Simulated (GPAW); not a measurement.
An input for GPAW 26.7.0 (MgO (P6_3mc)):

```python
import json
import numpy as np
from gpaw.mpi import world
from gpaw.response.g0w0 import G0W0

gw = G0W0('full.gpw',
    filename='gw',
    kpts=[0],
    bands=(14, 18),
    ecut=130.0,
    integrate_gamma='WS',
    ppa=True,
    ecut_extrapolation=True)
gw.calculate()
res = {mode: {k: v for k, v in r.items() if k != 'sigma_eskwn'}
       for mode, r in gw.all_results.items()}

if world.rank == 0:
    with open('result.json', 'w') as f:
        json.dump(res, f, default=lambda x: x.tolist())
```

```sh
mpirun -n 4 gpaw python run.py
```

The stored states that it reads are on a 3×3×4 mesh. The structure is hexagonal, space group P6_3mc (No. 186). The conventional cell has a = 3.308 Å, b = 3.308 Å, c = 4.983 Å, α = 90.00°, β = 90.00°, γ = 120.00°. Nearest to Mg lie 4 O at 1.97 to 1.99 Å. Nearest to O lie 4 Mg at 1.97 to 1.99 Å. Farther neighbours and most contacts between anions are not listed.

Question: Estimate wall time and host memory on 4 MPI ranks of Arm Neoverse V1, shared host.

It took 47 s; on shared hardware allow 23 s to 93 s. Peak host memory was 1.3 GiB.

The screening grows as filled bands × empty bands × pairs of k points, times the square of the screening basis for the matrix.

[Paths, hosts, dates, memory and timing lines, banners, echoed tables and standing remarks are left out of the program output.]

[Logs are printed without paths, hosts, clocks, repeated set-up lines and the standing remarks that a program may print on its own settings, such as how far it seeks lower states.]

[Runs of the session that timed out or met a known fault of the program may be left out.]

[Hosts, paths, dates, database ids (printed as entryN), source tags and the programs' standing remarks are cut or masked in the printed files.]
